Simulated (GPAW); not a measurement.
# Ag L₃ ELNES/XANES of AgO (C2/c) from DFT, part 2 of 3

Aim: the dependence of the Ag L₃ near-edge features of AgO (C2/c) on volume.

GPAW 26.7.0; X-ray absorption from dipole matrix elements to empty bands, plane-wave PAW LDA.

So far. Step 2 (The field without a hole): The mesh shows no gap, so the system is treated as a metal and the core electron is put at the Fermi level (neutral cell).

## (4) Spectrum with XCH, Ag atom 1

The holes are 5.5 Å apart. In GPAW the data set carries the hole's charge, so charge=0 means a charged cell and charge=-1 a neutral one. The excited electron is kept in the cell, where it fills the lowest empty states and screens the hole. After the field has converged, empty bands are computed with the density fixed and the dipole matrix elements are summed.

The absorber has 2 O at 2.04 Å and 2 O at 2.36 Å (distorted square planar, site symmetry -1).

xas.py reads:

```python
import numpy as np
from ase import Atoms
from ase.parallel import parprint, paropen
from gpaw import GPAW, PW, FermiDirac, Mixer, MixerDif, setup_paths
from gpaw.test import gen
setup_paths.insert(0, '.')
gen('Ag', name='fch2p', xcname='LDA', corehole=(2, 1, 1), write_xml=True)
from gpaw.mpi import world
world.barrier()

atoms = Atoms('Ag6O6',
    cell=[[-1.65237837, 0, 5.24067464],
     [5.852, 0, 0],
     [2.926, 5.217, 0]],
    scaled_positions=[[0.5, 0.33333333, 0.83333333],
     [0.5, 0.66666667, 0.16666667],
     [0.5, 0, 0.5],
     [0, 0.16666667, 0.16666667],
     [0, 0.5, 0.5],
     [0, 0.83333333, 0.83333333],
     [0.75, 0.36133333, 0.27733333],
     [0.75, 0.69466667, 0.61066667],
     [0.75, 0.028, 0.944],
     [0.25, 0.63866667, 0.72266667],
     [0.25, 0.972, 0.056],
     [0.25, 0.30533333, 0.38933333]],
    pbc=True)
atoms.calc = calc = GPAW(legacy_gpaw=True, mode=PW(500), xc='LDA', setups={0: 'fch2p'},
    kpts={'size': (3, 4, 4), 'gamma': True}, occupations=FermiDirac(0.1),
    charge=-1, mixer=Mixer(0.1, 5, 50), maxiter=150,
    convergence={'density': 0.0001}, txt='scf.txt')
energy = atoms.get_potential_energy() + calc.get_reference_energy()
ef = calc.get_fermi_level()
out = dict(energy=energy, fermi=ef, forces=atoms.get_forces().tolist())
parprint(f'all-electron energy {energy:.4f} eV, Fermi level {ef:.4f} eV')
ev = np.array([[calc.get_eigenvalues(k, s) for k in range(len(calc.get_ibz_k_points()))] for s in range(calc.get_number_of_spins())])
out['homo'], out['lumo'], out['counts'] = ev[ev < ef].max(), ev[ev > ef].min(), sorted(set((ev < ef).sum((0, 2)).tolist()))
out['filled'] = (ev[:, 0] < ef).sum(1).tolist()

from ase.units import Ha
from gpaw.xas import dipole_matrix_elements
nb = int(calc.get_number_of_electrons() / 2) + 98
top, nb = nb, nb + 8 + nb // 12
nscf = calc.fixed_density(kpts={'size': (3, 4, 4), 'gamma': True}, nbands=nb,
    convergence={'bands': top, 'eigenstates': 1e-5}, maxiter=60, txt='nscf.txt')
cell = atoms.cell.array
ops = [cell.T @ U.T @ np.linalg.inv(cell.T) for U in nscf.wfs.kd.symmetry.op_scc]
E = np.arange(-6, 34, 0.1)
fwhm = np.interp(E, [4, 25], [2.4, 3.5])
Y, X, zero, highest = 0, 0, 1e9, 1e9
for spin in range(nscf.get_number_of_spins()):
    wfs = nscf.wfs
    A = dipole_matrix_elements(wfs.setups[0])
    eps = np.zeros((wfs.kd.nibzkpts, nb))
    d = np.zeros((3, A.shape[1], wfs.kd.nibzkpts, nb), complex)
    for kpt in wfs.kpt_u:
        if kpt.s == spin and 0 in kpt.P_ani:
            eps[kpt.k] = kpt.eps_n * Ha
            d[:, :, kpt.k] = (kpt.weight * wfs.nspins / 2) ** 0.5 * np.inner(A, kpt.P_ani[0])
    world.sum(eps)
    world.sum(d)
    T = np.einsum('amkn,bmkn->abkn', d, d.conj()).real
    T = sum(np.einsum('ai,ijkn,bj->abkn', R, T, R) for R in ops) / len(ops)
    empty = eps > ef
    zero, highest = min(zero, eps[empty].min()), min(highest, eps[:, top - 1].min())
    lines = [(eps, T, empty)] if spin == 0 else lines + [(eps, T, empty)]
for eps, T, empty in lines:
    f = np.einsum('aakn->akn', T).reshape(3, -1)
    x = eps.ravel() - zero
    w = np.interp(x, E, fwhm) / 2.35482
    g = np.exp(-0.5 * ((E[:, None] - x) / w) ** 2) / (w * (2 * np.pi) ** 0.5)
    Y = Y + (f * empty.ravel()) @ g.T
    X = X + (f * ~empty.ravel()) @ g.T
out.update(E=E.round(2).tolist(), xas=Y.tolist(), xes=X.tolist(), zero=zero, valid=highest - zero, nk=len(eps), nb=nb)
for i in range(0, len(E), 10):
    parprint(f'{E[i]:7.2f}', *(f'{v:10.3e}' for v in Y[:, i]))
import json
with paropen('out.json', 'w') as f:
    json.dump(out, f)
```

Command:

```console
OMP_NUM_THREADS=1 mpirun -n 2 gpaw python xas.py
```

Numbers of over 12 decimals in the logs are rounded to 6 here.

What it wrote:

```text
Input parameters:
  charge: -1
  convergence: {density: 0.0001}
  kpts: {gamma: True,
         size: (3, 4, 4)}
  maxiter: 150
  mixer: {backend: pulay,
          beta: 0.1,
          method: separate,
          nmaxold: 5,
          weight: 50}
  mode: {ecut: 500.0,
         name: pw}
  occupations: {fixmagmom: False,
                name: fermi-dirac,
                width: 0.1}
  setups: {0: fch2p}

Initialize ...

[... PAW data sets ...]

Reference energy: -875550.733940  # eV

Spin-paired calculation

[... convergence settings ...]
Symmetries present (total): 1
  [... symmetry matrices ...]

48 k-points: 3 x 4 x 4 Monkhorst-Pack grid + [0.000000,1/8,1/8]
26 k-points in the irreducible part of the Brillouin zone
       k-points in crystal coordinates                weights
   0:     0.00000000    0.00000000    0.00000000          1/48
   1:     0.00000000    0.00000000    0.25000000          2/48
   2:     0.00000000    0.00000000    0.50000000          1/48
   3:     0.00000000    0.25000000   -0.25000000          2/48
   4:     0.00000000    0.25000000    0.00000000          2/48
   5:     0.00000000    0.25000000    0.25000000          2/48
   6:     0.00000000    0.25000000    0.50000000          2/48
   7:     0.00000000    0.50000000    0.00000000          1/48
   8:     0.00000000    0.50000000    0.25000000          2/48
   9:     0.00000000    0.50000000    0.50000000          1/48
          ...
  25:     0.33333333    0.50000000    0.50000000          2/48

Wave functions: Plane wave expansion
  Cutoff energy: 500.000 eV
  Number of coefficients (min, max): 4044, 4080
  Pulay-stress correction: 0.000000 eV/Ang^3 (de/decut=0.000000)
  Using FFTW library
  Wavefunction extrapolation:
    Improved wavefunction reuse through dual PAW basis

Occupation numbers: Fermi-Dirac:
  width: 0.1000  # eV

Eigensolver
   Davidson(niter=2)

Densities:
  Coarse grid: 30*32*32 grid
  Fine grid: 60*64*64 grid
  Total Charge: 0.000000

Density mixing:
  Method: separate
  Backend: pulay
  Linear mixing parameter: 0.1
  old densities: 5
  Width of damping distribution: 1.1
  Damping of long wavelength oscillations: 50

[... Hamiltonian set-up ...]
Number of atoms: 12
Number of atomic orbitals: 96
Number of bands in calculation: 88
Number of valence electrons: 139
Bands to converge: occupied

... initialized

Initializing position-dependent things.

Density initialized from atomic densities
Creating initial wave functions:
  88 bands from LCAO basis set

            O
                  O
          O      Ag
        Ag
              Ag     O
             O            Ag
                  AO
         Ag

Atomic positions and initial magnetic moments

Positions:
   0 Ag     3.562811    4.347500    2.620337    ( 0.0000,  0.0000,  0.0000)
   1 Ag     3.562811    0.869500    2.620337    ( 0.0000,  0.0000,  0.0000)
   2 Ag     0.636811    2.608500    2.620337    ( 0.0000,  0.0000,  0.0000)
   3 Ag     1.463000    0.869500    0.000000    ( 0.0000,  0.0000,  0.0000)
   4 Ag     4.389000    2.608500    0.000000    ( 0.0000,  0.0000,  0.0000)
   5 Ag     7.315000    4.347500    0.000000    ( 0.0000,  0.0000,  0.0000)
   6 O      1.686716    1.446848    3.930506    ( 0.0000,  0.0000,  0.0000)
   7 O      4.612716    3.185848    3.930506    ( 0.0000,  0.0000,  0.0000)
   8 O      1.686716    4.924848    3.930506    ( 0.0000,  0.0000,  0.0000)
   9 O      5.438905    3.770152    1.310169    ( 0.0000,  0.0000,  0.0000)
  10 O      5.438905    0.292152    1.310169    ( 0.0000,  0.0000,  0.0000)
  11 O      2.512905    2.031152    1.310169    ( 0.0000,  0.0000,  0.0000)

Unit cell:
           periodic     x           y           z      points  spacing
  1. axis:    yes   -1.652378    0.000000    5.240675    30     0.1747
  2. axis:    yes    5.852000    0.000000    0.000000    32     0.1538
  3. axis:    yes    2.926000    5.217000    0.000000    32     0.1630

  Lengths:   5.495000   5.852000   5.981519
  Angles:   60.713732  98.458747 107.500000

Effective grid spacing dv^(1/3) = 0.1733

iter:   1   -77.397940
iter:   2   -69.697409   -1.45  -1.27
iter:   3   -66.076346   -1.38  -1.42
iter:   4   -65.914843   -3.05  -1.65
iter:   5   -65.727961   -3.22  -1.75
iter:   6   -65.605046   -3.20  -1.97
iter:   7   -65.587090   -3.81  -2.35
iter:   8   -65.583751c  -4.54  -2.73
iter:   9   -65.582295c  -4.89  -3.03
iter:  10   -65.582115c  -6.00  -3.22
iter:  11   -65.581932c  -5.73  -3.29
iter:  12   -65.581941c  -6.47  -3.64
iter:  13   -65.581939c  -6.97  -3.78
iter:  14   -65.581925c  -6.73  -3.92
iter:  15   -65.581933c  -7.45c -4.29c

Converged after 15 iterations.

Dipole moment: (-0.053426, 0.186739, -0.000000) |e|*Ang

Energy contributions relative to reference atoms: (reference = -875550.733940)

Kinetic:        +37.654920
Potential:      -43.416033
External:        +0.000000
XC:             -59.947959
Entropy (-ST):   -0.222755
Local:           +0.238516
SIC:             +0.000000
--------------------------
Free energy:    -65.693311
Extrapolated:   -65.581933

Showing only first 2 kpts
 Kpt  Band  Eigenvalues  Occupancy
  0    67      4.18249    2.00000
  0    68      5.03877    1.98511
  0    69      5.87095    0.06280
  0    70      6.27586    0.00113

  1    67      4.63503    1.99974
  1    68      5.06498    1.98069
  1    69      5.91220    0.04202
[...]
Fermi level: 5.52805

No gap
No difference between direct/indirect transitions

Forces in eV/Ang:
  0 Ag    0.00000    0.00000    0.00000
  1 Ag    0.26790   -0.11710    0.03942
  2 Ag   -0.26790    0.11710   -0.03943
  3 Ag   -0.06054    0.00079   -0.03651
  4 Ag    0.06054   -0.00079    0.03651
  5 Ag   -0.00000    0.00000   -0.00000
  6 O    -0.10693   -0.48210   -0.14621
  7 O     0.36874   -0.75153    0.40635
  8 O    -0.39621   -0.15067    0.27635
  9 O     0.39623    0.15031   -0.27634
 10 O    -0.36883    0.75190   -0.40637
 11 O     0.10698    0.48212    0.14623
Scalar-relativistic atomic LDA calculation for Ag (Silver, Z=47)
Core hole in 2p state (2p occupation: 5.0)
750 radial gridpoints.
|------------------------------------------------|
|------------------------------------------------|
[... the atom generator's iteration count ...]

Energy contributions:
-------------------------
Kinetic:    +5382.049573
XC:          -139.239123
Potential: -10426.692819
-------------------------
Total:      -5183.882370

state      eigenvalue         ekin         rmax
-----------------------------------------------
1s^2.0 :  -935.706073  1180.107589        0.020
2s^2.0 :  -140.979903   246.562069        0.114
2p^5.0 :  -127.535719   235.527054        0.091
3s^2.0 :   -26.643061    69.777410        0.329
3p^6.0 :   -22.103455    65.181279        0.321
3d^10.0:   -14.891474    59.869649        0.266
4s^2.0 :    -4.104533    18.097505        0.804
4p^6.0 :    -2.742751    15.187674        0.851
4d^10.0:    -0.772646     9.230113        0.978
5s^1.0 :    -0.484124     2.113827        2.260
5p^0.0 :    -0.277542     1.241982        2.830
-----------------------------------------------
(units: Bohr and Hartree)

Generating PAW setup
Kinetic energy of the core from tauc = 5328.867514319916
Cutoffs:
rc(s)=2.430
rc(p)=2.510
rc(d)=2.230
rc(vbar)=2.460
rc(comp)=2.370
rc(nct)=2.510

Kinetic energy of the core states: 5196.508577
Charge: 1.0
Core electrons: 29.0
Valence electrons: 17.0
Pseudo-core charge: 0.052912
Shape function alpha=1.780
Pseudo-electron charge 5.158530
state    eigenvalue         norm
--------------------------------
5s(1) :    -0.484124     1.105036
*s    :     0.515876
4p(6) :    -2.742751     0.077046
5p(0) :    -0.277542     1.013030
4d(10):    -0.772646     0.353831
*d    :     0.227354
--------------------------------

Diagonalizing with gridspacing h=0.050

state   all-electron     PAW
-------------------------------
5s:      -0.484124    -0.484379
4p:      -2.742751    -2.743231
4d:      -0.772646    -0.773501
*f:                   -0.020772
-------------------------------
all-electron energy -875616.3159 eV, Fermi level 5.5281 eV
[...]
31.00  3.565e-06  3.103e-06  3.426e-06
  32.00  3.811e-06  3.310e-06  3.523e-06
  33.00  4.036e-06  3.489e-06  3.690e-06
```

Run time: 6.2 min. Hardware: 2 MPI ranks of Arm Neoverse V1, shared host; peak memory 0.63 GiB.

The Ag L₃ spectrum, Ag atom 1, excited-electron core hole (neutral cell) (energy from the lowest empty level; intensity scaled to a mean of 1 over the first 20 eV; polarised curves are means over the symmetry-equivalent atoms):

```
E (eV)  isotropic  ε ∥ x  ε ∥ y  ε ∥ z
  -2.0       0.04   0.05   0.03   0.06
  -1.5       0.12   0.12   0.09   0.14
  -1.0       0.23   0.24   0.18   0.29
  -0.5       0.38   0.38   0.30   0.46
   0.0       0.50   0.49   0.41   0.59
   0.5       0.53   0.52   0.46   0.60
   1.0       0.48   0.47   0.47   0.51
   1.5       0.42   0.41   0.47   0.39
   2.0       0.40   0.38   0.52   0.30
   2.5       0.44   0.41   0.62   0.29
   3.0       0.51   0.47   0.74   0.32
   3.5       0.59   0.55   0.84   0.38
   4.0       0.66   0.61   0.92   0.45
   4.5       0.72   0.67   0.97   0.51
   5.0       0.77   0.73   1.01   0.56
   5.5       0.82   0.78   1.05   0.62
   6.0       0.85   0.81   1.07   0.68
   6.5       0.86   0.79   1.05   0.73
   7.0       0.83   0.75   0.99   0.77
   7.5       0.80   0.69   0.92   0.78
   8.0       0.76   0.65   0.86   0.78
   8.5       0.75   0.63   0.82   0.78
   9.0       0.75   0.64   0.82   0.80
   9.5       0.77   0.65   0.84   0.83
  10.0       0.80   0.67   0.87   0.85
  10.5       0.80   0.67   0.87   0.87
  11.0       0.80   0.68   0.86   0.87
  11.5       0.81   0.70   0.85   0.87
  12.0       0.83   0.75   0.86   0.89
  12.5       0.87   0.82   0.88   0.92
  13.0       0.93   0.91   0.91   0.97
  13.5       0.99   1.01   0.96   1.02
  14.0       1.06   1.11   1.01   1.08
  14.5       1.15   1.22   1.07   1.15
  15.0       1.24   1.33   1.16   1.24
  15.5       1.35   1.45   1.26   1.35
  16.0       1.48   1.57   1.38   1.48
  16.5       1.60   1.69   1.49   1.60
  17.0       1.71   1.81   1.60   1.72
  17.5       1.81   1.91   1.69   1.83
  18.0       1.90   2.00   1.77   1.92
  18.5       1.96   2.06   1.84   1.98
  19.0       2.00   2.10   1.89   2.02
  19.5       2.03   2.12   1.93   2.03
  20.0       2.04   2.13   1.98   2.01
  20.5       2.04   2.13   2.03   1.97
  21.0       2.05   2.13   2.10   1.92
  21.5       2.05   2.12   2.17   1.87
  22.0       2.05   2.09   2.21   1.83
  22.5       2.02   2.05   2.22   1.80
  23.0       1.99   2.00   2.19   1.77
  23.5       1.93   1.92   2.11   1.75
  24.0       1.86   1.84   2.00   1.74
  24.5       1.79   1.76   1.88   1.72
  25.0       1.73   1.69   1.77   1.71
  25.5       1.68   1.64   1.68   1.71
  26.0       1.64   1.61   1.61   1.71
  26.5       1.62   1.59   1.56   1.71
  27.0       1.60   1.58   1.52   1.72
  27.5       1.60   1.57   1.49   1.72
  28.0       1.59   1.57   1.46   1.73
  28.5       1.58   1.58   1.44   1.72
  29.0       1.57   1.59   1.43   1.70
  29.5       1.57   1.60   1.42   1.68
  30.0       1.57   1.62   1.43   1.66
  30.5       1.58   1.66   1.45   1.64
  31.0       1.60   1.70   1.48   1.63
  31.5       1.64   1.75   1.53   1.65
  32.0       1.69   1.82   1.58   1.68
```

Main maxima below 30 eV (height): 0.4 eV (0.53), 6.4 eV (0.86) and 21.4 eV (2.05). At an L edge the dipole rule selects empty d (and weakly s) states on the absorber, and this run shows no strong white line at the onset.

The energy difference (zero at 3395 eV) isn't read as a photon energy: for so heavy an absorber the terms left out (core spin–orbit splitting, the hole's spin, the functional's error) amount to tens of eV or more.

## (5) Supercell without a hole, the energy reference

The cell changes for the next run, so it gets a reference energy of its own.

The cell differs from the one that the last finished run ended in (a 5.495 → 5.439 Å, b 5.852 → 5.793 Å, c 5.982 → 5.921 Å).

scf.py reads:

```python
import numpy as np
from ase import Atoms
from ase.parallel import parprint, paropen
from gpaw import GPAW, PW, FermiDirac, Mixer, MixerDif, setup_paths
from gpaw.test import gen
setup_paths.insert(0, '.')
gen('Ag', name='nch2p', xcname='LDA', corehole=(2, 1, 0), write_xml=True)
from gpaw.mpi import world
world.barrier()

atoms = Atoms('Ag6O6',
    cell=[[-1.63568654, 0, 5.18773492],
     [5.79288485, 0, 0],
     [2.89644242, 5.16429943, 0]],
    scaled_positions=[[0.5, 0.33333333, 0.83333333],
     [0.5, 0.66666667, 0.16666667],
     [0.5, 0, 0.5],
     [0, 0.16666667, 0.16666667],
     [0, 0.5, 0.5],
     [0, 0.83333333, 0.83333333],
     [0.75, 0.36133333, 0.27733333],
     [0.75, 0.69466667, 0.61066667],
     [0.75, 0.028, 0.944],
     [0.25, 0.63866667, 0.72266667],
     [0.25, 0.972, 0.056],
     [0.25, 0.30533333, 0.38933333]],
    pbc=True)
atoms.calc = calc = GPAW(legacy_gpaw=True, mode=PW(500), xc='LDA', setups={0: 'nch2p'},
    kpts={'size': (3, 4, 4), 'gamma': True}, occupations=FermiDirac(0.1),
    charge=0, mixer=Mixer(0.1, 5, 50), maxiter=150,
    convergence={'density': 0.0001}, txt='scf.txt')
energy = atoms.get_potential_energy() + calc.get_reference_energy()
ef = calc.get_fermi_level()
out = dict(energy=energy, fermi=ef, forces=atoms.get_forces().tolist())
parprint(f'all-electron energy {energy:.4f} eV, Fermi level {ef:.4f} eV')
ev = np.array([[calc.get_eigenvalues(k, s) for k in range(len(calc.get_ibz_k_points()))] for s in range(calc.get_number_of_spins())])
out['homo'], out['lumo'], out['counts'] = ev[ev < ef].max(), ev[ev > ef].min(), sorted(set((ev < ef).sum((0, 2)).tolist()))
out['filled'] = (ev[:, 0] < ef).sum(1).tolist()
import json
with paropen('out.json', 'w') as f:
    json.dump(out, f)
```

Command:

```console
OMP_NUM_THREADS=1 mpirun -n 2 gpaw python scf.py
```

What it wrote:

```text
Input parameters:
  convergence: {density: 0.0001}
  kpts: {gamma: True,
         size: (3, 4, 4)}
  maxiter: 150
  mixer: {backend: pulay,
          beta: 0.1,
          method: separate,
          nmaxold: 5,
          weight: 50}
  mode: {ecut: 500.0,
         name: pw}
  occupations: {fixmagmom: False,
                name: fermi-dirac,
                width: 0.1}
  setups: {0: nch2p}

Initialize ...

[...]
*s    :     0.826971
4p(6) :    -2.156374     0.098157
5p(0) :    -0.031010     1.000632
4d(10):    -0.281652     0.447815
*d    :     0.718348
--------------------------------

Diagonalizing with gridspacing h=0.050

state   all-electron     PAW
-------------------------------
5s:      -0.173029    -0.173164
4p:      -2.156374    -2.156890
4d:      -0.281652    -0.282465
*f:                    0.070818
-------------------------------
all-electron energy -879011.4286 eV, Fermi level 5.8042 eV
[key lines of the parts left out:]
Converged after 11 iterations.
Dipole moment: (-0.000000, -0.000000, -0.000000) |e|*Ang
Free energy:    -56.893045
Fermi level: 5.80416
```

Run time: 1.8 min. Hardware: 2 MPI ranks; peak memory 0.37 GiB; 3.5 min of CPU time.

Reference energy: -879011.429 eV with the cores included.

(Continued in part 3 of 3.)

[Banner, clock and machine lines of the logs are left out without a mark of their own.]

[Logs are printed without paths, hosts, clocks, repeated set-up lines and the standing remarks that a program may print on its own settings, such as how far it seeks lower states.]

[Hosts, paths, dates, database ids (printed as entryN), source tags and the programs' standing remarks are cut or masked in the printed files.]

[Lists of maxima count a maximum above −3 eV only where it reaches 4 % of the highest in the window and stands out from its surroundings by 2 % of it (1.5 % where it reaches 55 %); shoulders and weaker maxima are passed over, and of the rest the first, up to two pre-edge ones and the few strongest are named.]
